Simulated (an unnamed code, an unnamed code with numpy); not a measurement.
# NaI: band edges against volume, part 4 of 4

Aim: follow the gap, extrema and masses of NaI with volume. The cell was relaxed beforehand at this level; its volume lies 18.5 % under that of the starting entry.

unnamed code; DFT LDA, scalar-relativistic, plane waves, PAW.

So far, gap (eV): step 5 (effective masses, V/V0 1.06) 2.65; step 8 (V/V0 1.03) 2.57; step 11 (V/V0 0.97) 2.42; step 14 (V/V0 0.94) 2.36.

## 16. Band mesh and path, V/V0 0.9

Contents of input.yaml:

```yaml
crystal:
  lattice:
    - [-2.1213941499, 2.1213941499, 6.6850663981]
    - [2.1213941499, -2.1213941499, 6.6850663981]
    - [2.1213941499, 2.1213941499, -6.6850663981]
  atoms:
    - { symbol: Na, position: [0.25, 0.75, 0.5] }
    - { symbol: Na, position: [0.5, 0.5, 0.0] }
    - { symbol: I, position: [0.75, 0.25, 0.5] }
    - { symbol: I, position: [0.0, 0.0, 0.0] }
kpoints:
  mp_grid: { grid: [10, 10, 10] }
  band_path:
    path:
      - [[0.0, 0.0, 0.0], [0.0, 0.0, 0.5], [0.25, 0.25, 0.25], [0.0, 0.5, 0.0], [0.0, 0.0, 0.0], [0.5, 0.5, -0.5], [0.27517511, 0.72482489, -0.27517511]]
      - [[-0.27517511, 0.27517511, 0.27517511], [0.0, 0.0, 0.0]]
      - [[0.0, 0.0, 0.5], [-0.05035021, 0.05035021, 0.5]]
      - [[0.5, 0.5, -0.05035021], [0.5, 0.5, -0.5]]
    npoints: 8
hamiltonian:
  xc: lda
scf:
  occupations: { method: gaussian, width: 0.01 }
  n_extra_bands: 10
output:
  eigenvalues: true
  boltztrap: { nscf_kmesh: [14, 14, 14] }
checkpoint:
  read: start.run
  write: ck
  compress: false
  write_wavefunctions: false
  write_every: 100000
```

Run with:

```sh
$ dft run input.yaml --threads 4 --pin off --max-ram 8192MiB --backend cpu --events-out ev --progress --plain --runs-dir out
```

Numbers of over 12 decimals in the logs are rounded to 6 here.

Output:

```text
[...]
Crystal: 4 atoms, lattice volume = 120.340 Å³
Basis set: ecut = 420 eV, 2335 PW (Γ), FFT grids on a1+a3, a2+a3, a3
Bands: 36, of which v1, the nominal top of the filled ones, is band 26 counted from 1 (25 counted from 0)
Symmetry: 16 space group operations
[...]
k-points: 102 of 1000
[...]
--- Band table (eV; the first three rows and the last of 102) ---
  k-point 0: bands = [... 22 lower, 3.6114, 3.7259, 3.7259, 4.8675, 7.2074, 9.1037, 9.5683, 10.2824, ... 6 higher]
  k-point 1: bands = [... 22 lower, 3.3534, 3.3699, 3.5305, 4.9103, 7.8175, 9.6021, 9.8830, 10.6888, ... 6 higher]
  k-point 2: bands = [... 22 lower, 2.8388, 2.9035, 3.1487, 4.8879, 9.0205, 10.2118, 10.2451, 11.4619, ... 6 higher]
  k-point 101: bands = [... 22 lower, 3.2927, 3.2927, 4.1233, 4.1233, 8.3959, 8.3959, 10.3666, 10.3666, ... 6 higher]
[key lines of the parts left out:]
SCF converged after 3 iterations
Free energy (F): -17649.384736 eV
Fermi energy:    6.058902 eV
```

Run time: 14 s. Hardware: 4 threads of Arm Neoverse V2, shared host; peak memory 0.7 GiB; 55 s of CPU time.

Electronic bands along the path, in eV, zero at the Fermi level of the run; v1 is the highest filled band, c1 the lowest empty one:

| point | v4 | v3 | v2 | v1 | c1 | c2 | c3 | c4 |
| --- | --- | --- | --- | --- | --- | --- | --- | --- |
| Γ | -2.45 | -2.33 | -2.33 | -1.19 | 1.15 | 3.04 | 3.51 | 4.22 |
| halfway | -3.48 | -3.36 | -3.04 | -1.24 | 3.37 | 3.67 | 4.10 | 5.13 |
| X | -3.89 | -3.89 | -2.17 | -2.17 | 1.98 | 1.98 | 4.41 | 4.41 |
| halfway | -3.88 | -3.88 | -2.17 | -2.17 | 2.03 | 2.03 | 4.12 | 4.12 |
| P | -3.88 | -3.88 | -2.18 | -2.18 | 2.08 | 2.08 | 3.91 | 3.91 |
| halfway | -3.41 | -3.28 | -2.59 | -1.83 | 2.88 | 3.00 | 3.48 | 5.50 |
| N | -3.11 | -2.43 | -2.00 | -1.95 | 2.86 | 3.49 | 3.92 | 5.65 |
| halfway | -3.28 | -2.47 | -2.14 | -1.39 | 2.41 | 3.71 | 3.91 | 5.28 |
| Γ | -2.45 | -2.33 | -2.33 | -1.19 | 1.15 | 3.04 | 3.51 | 4.22 |
| halfway | -2.67 | -2.08 | -2.08 | -1.94 | 1.75 | 2.64 | 3.93 | 4.26 |
| M | -2.77 | -2.77 | -1.94 | -1.94 | 2.34 | 2.34 | 4.31 | 4.31 |
| halfway | -2.84 | -2.66 | -2.39 | -1.92 | 2.78 | 2.81 | 4.72 | 4.89 |
| S | -3.18 | -2.47 | -1.97 | -1.96 | 2.45 | 3.69 | 4.26 | 5.13 |
| jump to S0 | -3.18 | -2.47 | -1.97 | -1.96 | 2.45 | 3.69 | 4.26 | 5.13 |
| halfway | -3.65 | -2.40 | -2.19 | -1.27 | 2.48 | 3.80 | 3.90 | 5.34 |
| Γ | -2.45 | -2.33 | -2.33 | -1.19 | 1.15 | 3.04 | 3.51 | 4.22 |
| jump to X | -3.89 | -3.89 | -2.17 | -2.17 | 1.98 | 1.98 | 4.41 | 4.41 |
| halfway | -3.88 | -3.88 | -2.17 | -2.17 | 2.00 | 2.00 | 4.38 | 4.38 |
| R | -3.84 | -3.84 | -2.17 | -2.17 | 2.06 | 2.06 | 4.31 | 4.31 |
| jump to G | -3.84 | -3.84 | -2.17 | -2.17 | 2.06 | 2.06 | 4.31 | 4.31 |
| halfway | -3.05 | -3.05 | -2.32 | -2.32 | 3.13 | 3.13 | 4.81 | 4.81 |
| M | -2.77 | -2.77 | -1.94 | -1.94 | 2.34 | 2.34 | 4.31 | 4.31 |

The path shows an indirect gap of 2.29 eV (valence top between Γ and X, conduction bottom at Γ). The least direct gap is 2.34 eV.

## 17. Curvature at the band edges, V/V0 0.9

input.yaml, the sections that differ from step 16:

```yaml
kpoints:
  mp_grid: { grid: [10, 10, 10] }
output:
  eigenvalues: true
  eigenstates:
    kpoints:
      - [0.0, 0.0, 0.0]
      - [-0.002701043, 0.002701043, 0.002701043]
      - [0.002701043, -0.002701043, 0.002701043]
      - [0.008511691, 0.008511691, -0.008511691]
      - [0.0, 0.0, 0.003819852]
      - [-0.003819852, 0.003819852, 0.0]
      - [0.004108749, 0.0079286, -0.004108749]
      - [-0.0079286, -0.004108749, 0.0079286]
      [... 151 more points cut here ...]
# crystal, hamiltonian, scf, checkpoint: as in step 16
```

Output:

```text
[...]
Crystal: 4 atoms, lattice volume = 120.340 Å³
Basis set: ecut = 420 eV, 2335 PW (Γ), FFT grids on a1+a3, a2+a3, a3
Bands: 36, of which v1, the nominal top of the filled ones, is band 26 counted from 1 (25 counted from 0)
Symmetry: 16 space group operations
[...]
k-points: 102 of 1000
[...]
--- Band table (eV; the first three rows and the last of 102) ---
  k-point 0: bands = [... 22 lower, 3.6114, 3.7259, 3.7259, 4.8675, 7.2074, 9.1037, 9.5683, 10.2824, ... 6 higher]
  k-point 1: bands = [... 22 lower, 3.3534, 3.3699, 3.5305, 4.9103, 7.8175, 9.6021, 9.8830, 10.6888, ... 6 higher]
  k-point 2: bands = [... 22 lower, 2.8388, 2.9035, 3.1487, 4.8879, 9.0205, 10.2118, 10.2451, 11.4619, ... 6 higher]
  k-point 101: bands = [... 22 lower, 3.2927, 3.2927, 4.1233, 4.1233, 8.3959, 8.3959, 10.3666, 10.3666, ... 6 higher]
[key lines of the parts left out:]
SCF converged after 3 iterations
Free energy (F): -17649.384736 eV
Fermi energy:    6.058902 eV
```

Wall time 9.8 s (4 threads); peak memory 0.58 GiB.

At V/V0 = 0.9 the gap is 2.29 eV, from Γ–X at 0.27 to Γ, against 2.36 eV (Γ–X at 0.27 to Γ) at 0.94.

## 18. Another volume, V/V0 0.85

The next volume of the series.

The cell differs from the one that the last finished run ended in (a 7.327 → 7.428 Å, b 7.327 → 7.428 Å, c 7.327 → 7.428 Å, α 146.3 → 148.2°, β 146.3 → 148.2°, γ 48.3 → 45.6°).

Contents of input.yaml:

```yaml
crystal:
  lattice:
    - [-2.0372060268, 2.0372060268, 6.8462849431]
    - [2.0372060268, -2.0372060268, 6.8462849431]
    - [2.0372060268, 2.0372060268, -6.8462849431]
  atoms:
    - { symbol: Na, position: [0.25, 0.75, 0.5] }
    - { symbol: Na, position: [0.5, 0.5, 0.0] }
    - { symbol: I, position: [0.75, 0.25, 0.5] }
    - { symbol: I, position: [0.0, 0.0, 0.0] }
kpoints:
  mp_grid: { grid: [10, 10, 10] }
hamiltonian:
  xc: lda
scf:
  occupations: { method: gaussian, width: 0.02 }
output:
  forces: true
  stress: true
  eigenvalues: true
relax:
  adjacent_minimum: "off"
  f_tol: 0.001
  max_steps: 60
  cell: { stress_tol: 0.02, fix: [volume] }
```

Output:

```text
[...]
Crystal: 4 atoms, lattice volume = 113.654 Å³
Basis set: ecut = 420 eV, 2235 PW (Γ), FFT grids on a1+a3, a2+a3, a3
Bands: 32, of which v1, the nominal top of the filled ones, is band 26 counted from 1 (25 counted from 0)
Symmetry: 16 space group operations
[...]
k-points: 102 of 1000
[...]
--- Relaxed structure (4 steps of the walk, 4 accepted, 1 SCFs on fresh bases) ---
[...]
cell:  # Å, volume = 113.6540 Å³
    - [-2.101017, 2.101017, 6.436739]
    - [2.101017, -2.101017, 6.436739]
    - [2.101017, 2.101017, -6.436739]
  atoms:
    - { symbol: Na, position: [0.25, 0.75, 0.5] }
    - { symbol: Na, position: [0.5, 0.5, 0] }
    - { symbol: I, position: [0.75, 0.25, 0.5] }
    - { symbol: I, position: [0, 0, 0] }
[key lines of the parts left out:]
SCF converged after 5 iterations
Free energy (F): -17649.293075 eV
Fermi energy:    6.797968 eV
P = ⅓ Tr σ = 2.9080 GPa (29.080 kbar)
```

It took 21 s on 4 threads; peak memory 0.59 GiB; 83 s of CPU time.

## 19. Band mesh and path, V/V0 0.85

Contents of input.yaml:

```yaml
crystal:
  lattice:
    - [-2.1010166608, 2.1010166608, 6.4367387484]
    - [2.1010166608, -2.1010166608, 6.4367387484]
    - [2.1010166608, 2.1010166608, -6.4367387484]
  atoms:
    - { symbol: Na, position: [0.25, 0.75, 0.5] }
    - { symbol: Na, position: [0.5, 0.5, 0.0] }
    - { symbol: I, position: [0.75, 0.25, 0.5] }
    - { symbol: I, position: [0.0, 0.0, 0.0] }
kpoints:
  mp_grid: { grid: [10, 10, 10] }
  band_path:
    path:
      - [[0.0, 0.0, 0.0], [0.0, 0.0, 0.5], [0.25, 0.25, 0.25], [0.0, 0.5, 0.0], [0.0, 0.0, 0.0], [0.5, 0.5, -0.5], [0.27663589, 0.72336411, -0.27663589]]
      - [[-0.27663589, 0.27663589, 0.27663589], [0.0, 0.0, 0.0]]
      - [[0.0, 0.0, 0.5], [-0.05327178, 0.05327178, 0.5]]
      - [[0.5, 0.5, -0.05327178], [0.5, 0.5, -0.5]]
    npoints: 8
hamiltonian:
  xc: lda
scf:
  occupations: { method: gaussian, width: 0.01 }
  n_extra_bands: 10
output:
  eigenvalues: true
  boltztrap: { nscf_kmesh: [14, 14, 14] }
checkpoint:
  read: start.run
  write: ck
  compress: false
  write_wavefunctions: false
  write_every: 100000
```

Output:

```text
[...]
Crystal: 4 atoms, lattice volume = 113.654 Å³
Basis set: ecut = 420 eV, 2185 PW (Γ), FFT grids on a1+a3, a2+a3, a3
Bands: 36, of which v1, the nominal top of the filled ones, is band 26 counted from 1 (25 counted from 0)
Symmetry: 16 space group operations
[...]
k-points: 102 of 1000
[...]
--- Band table (eV; the first three rows and the last of 102) ---
  k-point 0: bands = [... 22 lower, 4.1564, 4.3013, 4.3013, 5.6225, 7.9120, 9.7606, 10.0703, 10.9184, ... 6 higher]
  k-point 1: bands = [... 22 lower, 3.9017, 3.9082, 4.0951, 5.6837, 8.5492, 10.2678, 10.4345, 11.3262, ... 6 higher]
  k-point 2: bands = [... 22 lower, 3.3193, 3.4293, 3.7020, 5.6690, 9.7989, 10.8614, 10.9198, 12.0759, ... 6 higher]
  k-point 101: bands = [... 22 lower, 3.7784, 3.7784, 4.7907, 4.7907, 9.0324, 9.0324, 11.0606, 11.0606, ... 6 higher]
[key lines of the parts left out:]
SCF converged after 3 iterations
Free energy (F): -17649.293075 eV
Fermi energy:    6.797873 eV
```

It took 14 s on 4 threads; peak memory 0.68 GiB; 53 s of CPU time.

## 20. Curvature at the band edges, V/V0 0.85

input.yaml, the sections that differ from step 19:

```yaml
kpoints:
  mp_grid: { grid: [10, 10, 10] }
output:
  eigenvalues: true
  eigenstates:
    kpoints:
      - [0.0, 0.0, 0.0]
      - [-0.002675097, 0.002675097, 0.002675097]
      - [0.002675097, -0.002675097, 0.002675097]
      - [0.00819551, 0.00819551, -0.00819551]
      - [0.0, 0.0, 0.003783159]
      - [-0.003783159, 0.003783159, 0.0]
      - [0.003903521, 0.00768668, -0.003903521]
      - [-0.00768668, -0.003903521, 0.00768668]
      [... 151 more points cut here ...]
# crystal, hamiltonian, scf, checkpoint: as in step 19
```

Output:

```text
[...]
Crystal: 4 atoms, lattice volume = 113.654 Å³
Basis set: ecut = 420 eV, 2185 PW (Γ), FFT grids on a1+a3, a2+a3, a3
Bands: 36, of which v1, the nominal top of the filled ones, is band 26 counted from 1 (25 counted from 0)
Symmetry: 16 space group operations
[...]
k-points: 102 of 1000
[...]
--- Band table (eV; the first three rows and the last of 102) ---
  k-point 0: bands = [... 22 lower, 4.1564, 4.3013, 4.3013, 5.6225, 7.9120, 9.7606, 10.0703, 10.9184, ... 6 higher]
  k-point 1: bands = [... 22 lower, 3.9017, 3.9082, 4.0951, 5.6837, 8.5492, 10.2678, 10.4345, 11.3262, ... 6 higher]
  k-point 2: bands = [... 22 lower, 3.3193, 3.4293, 3.7020, 5.6690, 9.7989, 10.8614, 10.9198, 12.0759, ... 6 higher]
  k-point 101: bands = [... 22 lower, 3.7784, 3.7784, 4.7907, 4.7907, 9.0324, 9.0324, 11.0606, 11.0606, ... 6 higher]
[key lines of the parts left out:]
SCF converged after 3 iterations
Free energy (F): -17649.293075 eV
Fermi energy:    6.797873 eV
```

Run time: 9.8 s. Hardware: 4 threads; peak memory 0.57 GiB; 38 s of CPU time.

Principal masses from central differences at 0.008 and 0.03 1/Å; none where several bands meet, where no mass tensor could be fitted or where the gap at the point is too small for a parabola. Band extrema:

| band | point | k1 | k2 | k3 | valleys in the zone | degeneracy | E - E_VBM (eV) | direct gap there (eV) | m1 (m_e) | m2 (m_e) | m3 (m_e) | DOS mass of one valley (m_e) | conductivity mass (m_e) | non-parabolicity (1/eV) |
| --- | --- | --- | --- | --- | --- | --- | --- | --- | --- | --- | --- | --- | --- | --- |
| conduction | Γ | 0 | 0 | 0 | 1 | 1 | 2.212 | 2.289 | 0.232 | 0.232 | 0.239 | 0.235 | 0.234 | - |
| conduction | X | 0 | 0 | -0.5 | 2 | 2 | 2.91 | 4.096 | - | - | - | - | - | - |
| valence | Γ-X 0.29 | 0 | 0 | 0.1441 | 4 | 1 | 0 | 3.391 | 0.296 | 1.53 | 1.86 | 0.944 | 0.656 | - |

At V/V0 = 0.85 the gap is 2.21 eV, from Γ–X at 0.29 to Γ, against 2.29 eV (Γ–X at 0.27 to Γ) at 0.9.

## 21. The series

This step: DFT LDA, scalar-relativistic, plane waves, PAW (unnamed code with numpy post-processing).

Series, by row:

| V/V0 | pressure (GPa) | gap (eV) | VBM | CBM | electron conductivity mass (m_e) | hole conductivity mass (m_e) |
| --- | --- | --- | --- | --- | --- | --- |
| 1.06 | -0.44 | 2.646 | Γ-X 0.30 | Γ | 0.271 | 1.02 |
| 1.03 | -0.26 | 2.566 | Γ-X 0.28 | Γ | 0.264 | 0.929 |
| 0.97 | 0.35 | 2.425 | Γ-X 0.27 | Γ | 0.251 | 0.805 |
| 0.94 | 0.8 | 2.365 | Γ-X 0.27 | Γ | 0.246 | 0.761 |
| 0.9 | 1.56 | 2.289 | Γ-X 0.27 | Γ | 0.24 | 0.71 |
| 0.85 | 2.91 | 2.212 | Γ-X 0.29 | Γ | 0.234 | 0.656 |

The gap by pressure:

| pressure (GPa) | gap (eV) |
| --- | --- |
| -0.44 | 2.65 |
| -0.26 | 2.57 |
| 0.35 | 2.42 |
| 0.80 | 2.36 |
| 1.56 | 2.29 |
| 2.91 | 2.21 |

## 22. Summary of results

| Property | Result |
| --- | --- |
| V/V0, first and last | 1.06 and 0.85 |
| pressure (GPa), first and last | -0.44 and 2.91 |
| gap (eV), first and last | 2.646 and 2.212 |
| VBM, first and last | Γ-X 0.30 and Γ-X 0.29 |
| electron conductivity mass (m_e), first and last | 0.271 and 0.234 |
| hole conductivity mass (m_e), first and last | 1.02 and 0.656 |

A parabola through the 4 points from -0.4 to 0.8 GPa with the conduction minimum at Γ gives a gap of 2.50 eV and a slope of -267 meV/GPa at zero pressure. The gap narrows with pressure over the whole range. A real crystal may change phase within this range. Semilocal functionals usually give gaps that are too small, and light masses that are too light along with them. Spin–orbit coupling is left out, which can shift and split bands of the heavier elements.

[Launcher and loader lines and one remark on files are left out of these logs.]

[Logs are printed without paths, hosts, clocks, repeated set-up lines and the standing remarks that a program may print on its own settings, such as how far it seeks lower states.]

[Hosts, paths, dates, database ids (printed as entryN), source tags and the programs' standing remarks are cut or masked in the printed files.]
